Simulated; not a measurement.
## Formation energy and levels of the hydrogen interstitial H_i (bond centre, by N) in GaN (P6_3mc)

Wanted: the transition levels of a hydrogen interstitial in GaN (P6_3mc), from a cell of 72 host atoms with 1 H put in.

Program: an electronic-structure code. Level of theory: place-levels on r2SCAN runs: charge-transition levels and formation energies with image-charge correction and potential alignment at the atomic sites; PAW set soft_1. Results are calculated unless marked as measured.

The experiments to compare with:

For GaN, wurtzite (literature experimental value, sample not described, 2 K), “On the origin of Blue Luminescence in Mg doped GaN” (2017, arxiv:1708.04036) quotes earlier work: band gap (band gap at 2 K) 3.51 eV [Literature value quoted for comparison without method or sample details; may be an …].

## (1) The structure

The cell holds 73 atoms: 36 Ga, 36 N and 1 H. Cell: a = 9.550 Å, b = 9.550 Å, c = 10.368 Å, α = 90.0°, β = 90.0°, γ = 120.0°. It derives from GaN (space group P6_3mc). Nearest the centre at fractional (0.500, 0.333, 0.469): H73 at 0.00 Å, Ga26 at 0.97 Å, N35 at 0.97 Å, N32 at 2.45 Å, Ga33 at 2.45 Å, N27 at 2.45 Å, N3 at 2.45 Å, Ga58 at 2.45 Å.

Coordinates:

```xyz
73
Lattice="9.5498 0.0000 0.0000 -4.7749 8.2704 0.0000 0.0000 0.0000 10.3677" Properties=species:S:1:pos:R:3 pbc="T T T"
Ga    1.5916    0.9189    2.5873
Ga    0.0000    1.8379    5.1792
N     1.5916    0.9189    4.5405
N     0.0000    1.8379    1.9486
Ga    1.5916    0.9189    7.7711
Ga    0.0000    1.8379   10.3630
N     1.5916    0.9189    9.7243
N     0.0000    1.8379    7.1324
Ga    0.0000    3.6757    2.5873
Ga   -1.5916    4.5947    5.1792
N     0.0000    3.6757    4.5405
N    -1.5916    4.5947    1.9486
Ga    0.0000    3.6757    7.7711
Ga   -1.5916    4.5947   10.3630
N     0.0000    3.6757    9.7243
N    -1.5916    4.5947    7.1324
Ga   -1.5916    6.4325    2.5873
Ga   -3.1833    7.3515    5.1792
N    -1.5916    6.4325    4.5405
N    -3.1833    7.3515    1.9486
Ga   -1.5916    6.4325    7.7711
Ga   -3.1833    7.3515   10.3630
N    -1.5916    6.4325    9.7243
N    -3.1833    7.3515    7.1324
Ga    4.7749    0.9189    2.5873
Ga    3.1833    1.8379    5.1792
N     4.7749    0.9189    4.5405
N     3.1833    1.8379    1.9486
Ga    4.7749    0.9189    7.7711
Ga    3.1833    1.8379   10.3630
N     4.7749    0.9189    9.7243
N     3.1833    1.8379    7.1324
Ga    3.1833    3.6757    2.5873
Ga    1.5916    4.5947    5.1792
N     3.1833    3.6757    4.5405
N     1.5916    4.5947    1.9486
Ga    3.1833    3.6757    7.7711
Ga    1.5916    4.5947   10.3630
N     3.1833    3.6757    9.7243
N     1.5916    4.5947    7.1324
Ga    1.5916    6.4325    2.5873
Ga    0.0000    7.3515    5.1792
N     1.5916    6.4325    4.5405
N     0.0000    7.3515    1.9486
Ga    1.5916    6.4325    7.7711
Ga    0.0000    7.3515   10.3630
N     1.5916    6.4325    9.7243
N     0.0000    7.3515    7.1324
Ga    7.9582    0.9189    2.5873
Ga    6.3665    1.8379    5.1792
N     7.9582    0.9189    4.5405
N     6.3665    1.8379    1.9486
Ga    7.9582    0.9189    7.7711
Ga    6.3665    1.8379   10.3630
N     7.9582    0.9189    9.7243
N     6.3665    1.8379    7.1324
Ga    6.3665    3.6757    2.5873
Ga    4.7749    4.5947    5.1792
N     6.3665    3.6757    4.5405
N     4.7749    4.5947    1.9486
Ga    6.3665    3.6757    7.7711
Ga    4.7749    4.5947   10.3630
N     6.3665    3.6757    9.7243
N     4.7749    4.5947    7.1324
Ga    4.7749    6.4325    2.5873
Ga    3.1833    7.3515    5.1792
N     4.7749    6.4325    4.5405
N     3.1833    7.3515    1.9486
Ga    4.7749    6.4325    7.7711
Ga    3.1833    7.3515   10.3630
N     4.7749    6.4325    9.7243
N     3.1833    7.3515    7.1324
H     3.1833    2.7568    4.8598
```

Known beforehand: the electronic dielectric constant, (5.83, 5.83, 6.02), and the static one, (10.10, 10.10, 11.19), computed on the host (DFPT, PBEsol, on the r2SCAN cell), and a cell off the functional's own equilibrium shifts the ionic part.

The cell's shortest repeat is 9.5 Å.

## (2) Charge states

A transition level is the Fermi level at which two charge states cost the same, so each charge needs its own total energy, at its own relaxed structure.

Each atom starts 0.05 Å or so off its site in a random direction: a symmetric start keeps its symmetry, and would miss off-centre moves and Jahn–Teller distortions. Forces are taken at one point at (¼, ¼, ¼). The cell holds 1 electron more than the neutral one, with a uniform background that keeps it neutral on the whole.

The sampling was tested on the host first: at the k-points planned (1x1x1 shifted 0.25 0.25 0.25) its energy lies -0.023 eV an atom from the dense-mesh value, a large miss, so this sampling is coarse for the host.

One state's input; the others differ in charge, spin, start and seed, and in occupations where the table says so.

Input file qm1.relax/input.yaml:

```yaml
crystal:
  lattice:
    - [3.18327254, 0.0, 0.0]
    - [-1.59163627, 2.75679489, 0.0]
    - [0.0, 0.0, 5.18383161]
  atoms:
    - { symbol: Ga, position: [0.66666667, 0.33333333, 0.49910624] }
    - { symbol: Ga, position: [0.33333333, 0.66666667, 0.99910624] }
    - { symbol: "N", position: [0.66666667, 0.33333333, 0.87589376] }
    - { symbol: "N", position: [0.33333333, 0.66666667, 0.37589376] }
  supercell: [3, 3, 2]
  defects: [{ interstitial: { symbol: H, position: [0.5, 0.333333, 0.46875] } }]
total_charge: -1
basis:
  ecutwfc: 500
  xc_grid: 2
hamiltonian:
  xc: r2scan
  pseudopotentials: { kind: paw, paw: { folder: soft_1 } }
kpoints:
  mp_grid: { grid: [1, 1, 1], shift: [0.25, 0.25, 0.25] }
scf:
  occupations: { method: fixed }
  max_iter: 100
output:
  forces: true
  charged_corrections: { epsilon: [5.83, 5.83, 6.02], static_epsilon: [10.1, 10.1, 11.19] }
relax:
  f_tol: 0.02
  max_steps: 80
  random_displacement: { amplitude: 0.05, seed: 2652 }
checkpoint:
  write: "../qm1.relax.run"
  compress: false
  write_wavefunctions: true
  write_every: 100000
```

Run with:

```console
dft run input.yaml --threads 4 --pin off --max-ram 15073MiB --backend cpu --events-out ev --progress --plain --runs-dir out
```

Defect states can disperse in a cell of this size, so the energy is taken again at a 2×2×2 shifted mesh, on the relaxed structure.

The run of this state that the levels use, under r2SCAN:

Input file qm1.point/input.yaml:

```yaml
crystal:
  checkpoint: "../qm1.relax.run"
  host: checkpoint
total_charge: -1
basis:
  ecutwfc: 500
  xc_grid: 2
hamiltonian:
  xc: r2scan
  pseudopotentials: { kind: paw, paw: { folder: soft_1 } }
kpoints:
  mp_grid: { grid: [2, 2, 2], shift: [0.5, 0.5, 0.5] }
scf:
  occupations: { method: fermi_dirac, width: 0.01 }
  max_iter: 100
output:
  forces: true
  eigenvalues: true
  charged_corrections:
    epsilon: [5.83, 5.83, 6.02]
    static_epsilon: [10.1, 10.1, 11.19]
    defect_position: [0.5, 0.333333, 0.46875]
  eigenstates: { localisation: true }
  populations: true
  band_densities: [{ bands: [v1, v1] }, { bands: [c1, c1] }]
  write_density: true
  write_potential: true
  volumetric_format: npy
checkpoint:
  read: "../qm1.relax.run"
  write: "../qm1.point.run"
  compress: false
  write_wavefunctions: false
  write_every: 100000
```

Relaxations under r2SCAN at one point at (¼, ¼, ¼); times on 4 threads of Arm Neoverse V2, shared host:

| charge | moment (μB) | occupations | outcome | steps | largest displacement against the far atoms (Å) | time |
| --- | --- | --- | --- | --- | --- | --- |
| −1 | 0 | fixed | converged | 18 | 0.78 | 7.6 min |
| 0 | 1 | fixed | converged | 10 | 0.55 | 11 min |
| +1 | 0 | fixed | converged | 21 | 1.23 | 9.5 min |

Single points under r2SCAN at a 2×2×2 shifted mesh; times on 4 threads of Arm Neoverse V2, shared host:

| charge | moment (μB) | occupations | outcome | time |
| --- | --- | --- | --- | --- |
| −1 | 0 | fermi-dirac | converged | 3.3 min |
| 0 | 1 | fermi-dirac | converged | 7.1 min |
| +1 | 0 | fermi-dirac | converged | 3.2 min |

Distances (Å) from H73 to the nearest atoms after relaxation with r2SCAN:

| charge | moment (μB) | 1. | 2. | 3. | 4. | 5. | 6. |
| --- | --- | --- | --- | --- | --- | --- | --- |
| −1 | 0 | N 1.07 | Ga 1.75 | Ga 2.14 | Ga 2.16 | Ga 2.24 | N 2.96 |
| 0 | 1 | N 1.06 | Ga 1.73 | Ga 2.26 | Ga 2.29 | Ga 2.31 | N 2.82 |
| +1 | 0 | N 1.03 | Ga 2.04 | Ga 2.05 | Ga 2.09 | N 2.31 | N 2.31 |

## (3) Placing the levels, r2SCAN

A charged cell interacts with its images and the background, and its potential has another zero than the host's. place-levels removes the first by a point-charge model, screened by the static dielectric constant since the ions have relaxed around the charge, and the second by comparing potentials at atoms far from the defect.

The host is a run of the defect-free crystal in the same cutoffs, grids and k-points, so that basis and sampling errors cancel in part in the differences. The host is run in a cell of 4 atoms on a matching mesh. Its band edges are searched through the zone by a band path, so the gap is smaller than, or equal to, that on the mesh. Chemical potentials are energies per atom of H (H2 molecule), run with the same functional and cutoff.

Input file levels.point.yaml:

```yaml
host:
  run: host.point.run
states: [qm1.point.run, q0_M1.point.run, qp1.point.run]
geometry_from:
  qm1.point.run: qm1.relax.run
  q0_M1.point.run: q0_M1.relax.run
  qp1.point.run: qp1.relax.run
  host.point.run: host.relax.run
chemical_potentials:
  H:
    energy: -15.945394
    dataset: "<sha256 of the dataset>"
epsilon: [5.83, 5.83, 6.02]
static_epsilon: [10.1, 10.1, 11.19]
vertical:
  - { from: qm1.point.run, to: qm1.point_neutral.run }
  - { from: qp1.point.run, to: qp1.point_neutral.run }
```

Run with:

```console
dft place-levels levels.point.yaml -- --threads 4 --pin off --max-ram 15073MiB
```

Numbers of over 12 decimals in the logs are rounded to 6 here.

Output:

```text
[... repeated set-up lines and file paths are left out, and long positions are rounded to six places ...]
(+1/0) 3.027 eV above the valence edge, in the conduction band; not on the lower envelope
(0/-1) 2.901 eV above the valence edge (+3.439 eV without the band-filling correction), in the conduction band; not on the lower envelope
(+1/-1) 2.964 eV above the valence edge (+3.233 eV without the band-filling correction), in the conduction band: charges between them are lowest nowhere
formation energy of charge +1: +0.142 eV with the Fermi level at the valence edge
formation energy of charge 0: +3.168 eV with the Fermi level at the valence edge
formation energy of charge -1: +6.069 eV with the Fermi level at the valence edge
vertical -1 to 0: no energy, since no alignment is typed
  the change from vertical[0].from (qm1.point.run) to vertical[0].to (qm1.point_neutral.run): by its potential at epsilon [5.83, 5.83, 6.02] it stands at 0.505 0.321 0.504, with an rms radius of about 2.1 Å (1.0 1.5 1.1 Å across the planes of the cell's [...]
vertical +1 to 0: no energy, since no alignment is typed
  the change from vertical[1].from (qp1.point.run) to vertical[1].to (qp1.point_neutral.run): by its potential at epsilon [5.83, 5.83, 6.02] it stands at 0.509 0.488 0.472, with an rms radius of about 5.3 Å (2.9 2.9 3.3 Å across the planes of the cell's [...]
  edges by r2scan, gap 2.352 eV; the host is sampled to repeats of 19.10 Å
  the defect's cells are sampled to repeats of 19.10 Å, like sampling
  charge +1: -150375.3484 eV with its correction of +0.234 eV, at epsilon [10.1, 10.1, 11.19], aligned at sites: +0.0243 eV, mean over 32 atomic sites at or beyond 4.77 Å from the defect at [0.5000, 0.3333, 0.4688], with -0.000000 for the charge's moments and [...]
  charge 0: +0.000 eV for its dipole among its images, +0.002 omitted
  charge -1: -150349.9431 eV with its correction of +0.161 eV, at epsilon [10.1, 10.1, 11.19], aligned at sites: +0.0485 eV, mean over 32 atomic sites at or beyond 4.77 Å from the defect at [0.5000, 0.3333, 0.4688], with +0.000000 for the charge's moments and [...]
  of states[2] (qp1.point.run): it parts from the run at its places by a charge that spreads by about 2.9 Å along one vector (1.4 Å or more is wide), by its potential at epsilon [5.83, 5.83, 6.02], taken for that of held ions (one typed too small widens it), [...]
  of states[1] (q0_M1.point.run): stability_check_not_made
  of states[0] (qm1.point.run): it parts from the run at its places by a charge that spreads by about 1.5 Å along one vector (1.4 Å or more is wide), by its potential at epsilon [5.83, 5.83, 6.02], taken for that of held ions (one typed too small widens it), [...]
  of vertical[0].from (qm1.point.run): it parts from the run at its places by a charge that spreads by about 1.5 Å along one vector (1.4 Å or more is wide), by its potential at epsilon [5.83, 5.83, 6.02], taken for that of held ions (one typed too small [...]
  of vertical[0].to (qm1.point_neutral.run): stability_check_not_made
  of vertical[1].from (qp1.point.run): it parts from the run at its places by a charge that spreads by about 2.9 Å along one vector (1.4 Å or more is wide), by its potential at epsilon [5.83, 5.83, 6.02], taken for that of held ions (one typed too small [...]
  of vertical[1].to (qp1.point_neutral.run): its moments are held at its close (magnetization.spin_locking), by a field of 0.280 eV a Bohr magneton, and its energy and levels are of the state that this holds: a run that lets them go can end lower; [...]
```

Wall time 0.3 s (4 threads of Arm Neoverse V2, shared host).

Under r2SCAN the gap is 2.35 eV, (+1/0) 3.03 (outside the gap), (0/−1) 2.90 (outside the gap) (with band filling) eV.

(Part 1 of 2 ends here.)

[Logs are printed without paths, hosts, clocks, repeated set-up lines and the standing remarks that a program may print on its own settings, such as how far it seeks lower states.]

[Hosts, paths, dates, database ids (printed as entryN), source tags and the programs' standing remarks are cut or masked in the printed files.]

[Where a table of states has a column of steps, it counts the stored structures, which are thinned; the runs took as many ionic steps or more.]

[A defect's name tells the site on which it was built; relaxed atoms can leave that site.]

[For some hosts the program warned that the k-mesh of the response run may be too coarse for force constants and the static dielectric constant; such warnings are not shown here.]
